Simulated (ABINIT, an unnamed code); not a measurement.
# How the form of the self-energy moves the gap of P2Ru (Pnnm)

Aim: compare treatments of exchange, screening and correlation for the gap of P2Ru (Pnnm).

Program: ABINIT 10.8.3. Level of theory: LDA and many-body steps on it, plane waves. Results are calculated unless marked as measured.

Report form: the programs' logs are mostly left out.

## Step 1: The starting structure

Symmetry: Pnnm, No. 58, orthorhombic system. Conventional cell: a = 5.117 Å, b = 5.891 Å, c = 2.871 Å, α = 90.00°, β = 90.00°, γ = 90.00°. Nearest to P lie 1 P at 2.23 Å and 3 Ru at 2.35 to 2.37 Å. Ru has 6 P at 2.35 to 2.37 Å nearest. Farther neighbours are not listed.

The cell and positions come from the Crystallography Open Database and are kept as given unless a step says otherwise.

## Step 2: Empty states on the mesh, 4×2×4 mesh, 447 bands

This step: ABINIT 10.8.3; DFT, LDA, plane waves, norm-conserving pseudopotentials.

The sums over transitions need many empty states on a uniform mesh; this step solves for them.

File run.abi:

```
acell 3*1.0 Angstrom
rprim 
  5.116900000000 0.000000000000 0.000000000000
  0.000000000000 5.891500000000 0.000000000000
  0.000000000000 0.000000000000 2.870900000000
ntypat 2
znucl 15 44
natom 6
typat 1 1 1 1 2 2
xred 
  0.161700000000 0.372700000000 0.000000000000
  0.838300000000 0.627300000000 0.000000000000
  0.661700000000 0.127300000000 0.500000000000
  0.338300000000 0.872700000000 0.500000000000
  0.000000000000 0.000000000000 0.000000000000
  0.500000000000 0.500000000000 0.500000000000
pp_dirpath "pseudos"
pseudos "P.upf, Ru.upf"
ecut 40
ngkpt 4 2 4
nshiftk 1
shiftk 0 0 0
kptopt 1
chksymbreak 0
iscf -2
irdden 1
istwfk *1
nband 447
nbdbuf 40
tolwfr 1e-09
nstep 60
prtvol 0
indata_prefix "in"
outdata_prefix "out"
tmpdata_prefix "tmp"
```

Run with:

```console
> OMP_NUM_THREADS=1 mpirun -n 16 abinit run.abi > log
```

Run time: 6.4 min. Hardware: 16 MPI ranks of Arm Neoverse V2, shared host; peak memory 2 GiB; 1.7 h of CPU time.

Numbers from this step:

| Property | Result |
| --- | --- |
| gap | 0.4607 eV |
| k of the valence top | 0, 0.5, 0.5 |
| k of the conduction bottom | 0, 0, 0.25 |
| least direct gap | 1.336 eV |
| k points computed | 18 |
| lowest point of the top converged band, above the valence top | 138.2085 eV |

On this mesh the gap is 0.461 eV.

The density comes from a self-consistent run that is not shown.

## Step 3: Screening, 4×2×4 mesh, 181 bands, screening to 176.9 eV

The RPA dielectric matrix is built and inverted for each q.

This step: RPA screening on LDA, plane waves, norm-conserving pseudopotentials.

Changes to run.abi since step 2:

```diff
@@ -24,10 +24,11 @@
 chksymbreak 0
-iscf -2
-irdden 1
 istwfk *1
-nband 447
-nbdbuf 40
-tolwfr 1e-09
-nstep 60
-prtvol 0
+occopt 1
+irdwfk 1
+optdriver 3
+nband 181
+ecuteps 6.5
+inclvkb 2
+awtr 1
+symchi 1
 indata_prefix "in"
```

The job ended after 3.8 min (16 MPI ranks; peak memory 15 GiB; 61 min of CPU time).

This step gave:

```
ε∞ with local fields, on this mesh, along the program's q direction : 14.61
the same without local fields                                       : 15.49
plasma frequency                                                    : 28.78 eV
plane waves in the screening matrix                                 : 449
```

Local fields lower ε∞ by 6 %. On a Γ-centred mesh this coarse the value itself is usually too large, while a short band sum pulls it down.

## Step 4: G0W0, Godby-Needs plasmon pole

The self-energy is evaluated for the states that the input lists, and the levels follow from it, in one-shot runs by the linearised quasiparticle equation.

This step: G0W0 on LDA, plane waves, norm-conserving pseudopotentials.

Changes to run.abi since step 3:

```diff
@@ -27,8 +27,19 @@
 irdwfk 1
-optdriver 3
+optdriver 4
 nband 181
+gwcalctyp 0
+ecutsigx 40
+symsigma 1
+nkptgw 3
+kptgw 
+  0.0000000000 0.5000000000 0.5000000000
+  0.0000000000 0.0000000000 0.2500000000
+  0.0000000000 0.0000000000 0.0000000000
+bdgw 
+  25 28
+  25 28
+  25 28
 ecuteps 6.5
-inclvkb 2
-awtr 1
-symchi 1
+irdscr 1
+ppmodel 1
 indata_prefix "in"
```

Wall time 28 s (16 MPI ranks); peak memory 9.4 GiB; 7.5 min of CPU time.

This step gave:

```
G0W0 gap on the points computed              : 0.8230 eV
starting gap on the mesh                     : 0.4607 eV
k of the valence top                         : 0, 0, 0
k of the conduction bottom                   : 0, 0, 0.25
Z at the valence top                         : 0.765
Z at the conduction bottom                   : 0.778
least direct G0W0 gap on the computed points : 1.316 eV
```

The gap on the mesh goes from 0.46 eV to 0.82 eV, a correction of +0.36 eV.

## Step 5: G0W0, Hybertsen-Louie plasmon pole

Changes to run.abi since step 4:

```diff
@@ -43,3 +43,3 @@
 irdscr 1
-ppmodel 1
+ppmodel 2
 indata_prefix "in"
```

The job ended after 27 s (16 MPI ranks; peak memory 8.6 GiB; 7 min of CPU time).

This step gave:

| Item | Value |
| --- | --- |
| G0W0 gap on the points computed | 0.9630 eV |
| starting gap on the mesh | 0.4607 eV |
| k of the valence top | 0, 0, 0 |
| k of the conduction bottom | 0, 0, 0.25 |
| Z at the valence top | 0.82 |
| Z at the conduction bottom | 0.827 |
| least direct G0W0 gap on the computed points | 1.361 eV |

Against G0W0 in ABINIT (4×2×4 mesh, 181 bands, screening to 176.9 eV, Godby-Needs plasmon pole), the gap moves by +0.140 eV.

## Step 6: G0W0, von der Linden-Horsch plasmon pole

Changes to run.abi since step 5:

```diff
@@ -43,3 +43,3 @@
 irdscr 1
-ppmodel 2
+ppmodel 3
 indata_prefix "in"
```

Run time: 21 s. Hardware: 16 MPI ranks; peak memory 7.7 GiB; 5.5 min of CPU time.

Numbers from this step:

- G0W0 gap on the points computed: 0.7160 eV
- starting gap on the mesh: 0.4607 eV
- k of the valence top: 0, 0, 0
- k of the conduction bottom: 0, 0, 0.25
- least direct G0W0 gap on the computed points: 1.062 eV

Against G0W0 in ABINIT (4×2×4 mesh, 181 bands, screening to 176.9 eV, Godby-Needs plasmon pole), the gap moves by −0.107 eV.

## Step 7: One-shot Hartree-Fock

This step: one-shot Hartree-Fock on LDA, plane waves, norm-conserving pseudopotentials.

Changes to run.abi since step 6:

```diff
@@ -28,4 +28,4 @@
 optdriver 4
-nband 181
-gwcalctyp 0
+nband 30
+gwcalctyp 5
 ecutsigx 40
@@ -41,5 +41,4 @@
   25 28
-ecuteps 6.5
-irdscr 1
-ppmodel 3
+ixc_sigma 40
+fftgw 31
 indata_prefix "in"
```

Run with:

```console
> OMP_NUM_THREADS=1 mpirun -n 15 abinit run.abi > log
```

Run time: 3.1 s. Hardware: 15 MPI ranks; peak memory 1 GiB.

This step gave:

```yaml
quasiparticle_gap_on_the_points_computed: 4.917 eV
starting_gap_on_the_mesh: 0.4607 eV
k_of_the_valence_top: 0, 0.5, 0.5
k_of_the_conduction_bottom: 0, 0, 0.25
least_direct_quasiparticle_gap_on_the_computed_points: 6.089 eV
```

Against G0W0 in ABINIT (4×2×4 mesh, 181 bands, screening to 176.9 eV, Godby-Needs plasmon pole), the gap moves by +4.094 eV.

## Step 8: Side by side

Times are wall times on the hardware named with each run, good to a factor of about two. A run's time includes the screening step that it read.

```
                                     run   mesh  bands  screening cutoff (eV)  DFT gap (eV)  gap on the mesh (eV)  direct (eV)  ε∞ used     time
          G0W0, Godby-Needs plasmon pole  4×2×4    181                  176.9         0.461                 0.823        1.316    14.61  4.3 min
      G0W0, Hybertsen-Louie plasmon pole  4×2×4    181                  176.9         0.461                 0.963        1.361    14.61  4.3 min
G0W0, von der Linden-Horsch plasmon pole  4×2×4    181                  176.9         0.461                 0.716        1.062    14.61  4.2 min
                   one-shot Hartree-Fock  4×2×4      -                      -         0.461                 4.917        6.089        -    3.1 s
```

## Step 9: Results

* G0W0, Godby-Needs plasmon pole: 0.823 eV
* G0W0, Hybertsen-Louie plasmon pole: 0.963 eV
* G0W0, von der Linden-Horsch plasmon pole: 0.716 eV
* one-shot Hartree-Fock: 4.917 eV
* known limits: not at the basis limit; no spin polarisation; d states lean on the start; no spin-orbit coupling; coarse k mesh

G0W0, Hybertsen-Louie plasmon pole: +0.140 eV against G0W0, Godby-Needs plasmon pole. G0W0, von der Linden-Horsch plasmon pole: −0.107 eV against G0W0, Godby-Needs plasmon pole. One-shot Hartree-Fock: +4.094 eV against G0W0, Godby-Needs plasmon pole. Bare exchange alone opens the gap to 4.92 eV; against G0W0, correlation takes back 4.09 eV. Bands and cutoff are finite, so the gap is not at the basis limit. The miss can reach some tenths of an eV and take either sign; the mesh is an error of its own. In the G0W0 runs levels were corrected at 3 k points alone, so a gap called «on the mesh» is the least over those, and an edge elsewhere would be missed. The 4×2×4 mesh is coarse for this cell, which bears on the long-range parts of exchange and screening. The runs have no spin polarisation. For a closed low-spin shell that is the natural state; where a d or f shell is open it is a constraint, and the gap is then not the crystal's own. With d states at the gap, one-shot GW leans hard on its start. The many-body steps are scalar-relativistic: spin-orbit coupling is not in them.

[Paths, hosts, dates, memory and timing lines, banners, echoed tables and standing remarks are left out of the program output.]

[Logs are printed without paths, hosts, clocks, repeated set-up lines and the standing remarks that a program may print on its own settings, such as how far it seeks lower states.]

[Runs of the session that timed out or met a known fault of the program may be left out.]

[Hosts, paths, dates, database ids (printed as entryN), source tags and the programs' standing remarks are cut or masked in the printed files.]

[G0W0 gaps are taken among the corrected bands and points alone; a level outside them can change the order at an edge.]

[Where the unnamed code stands beside ABINIT at settings called matched, ABINIT's density can come from a denser mesh and the files from another edition; pairs whose starting gaps differed by over 0.03 eV were left out, so agreement reads better than it is.]
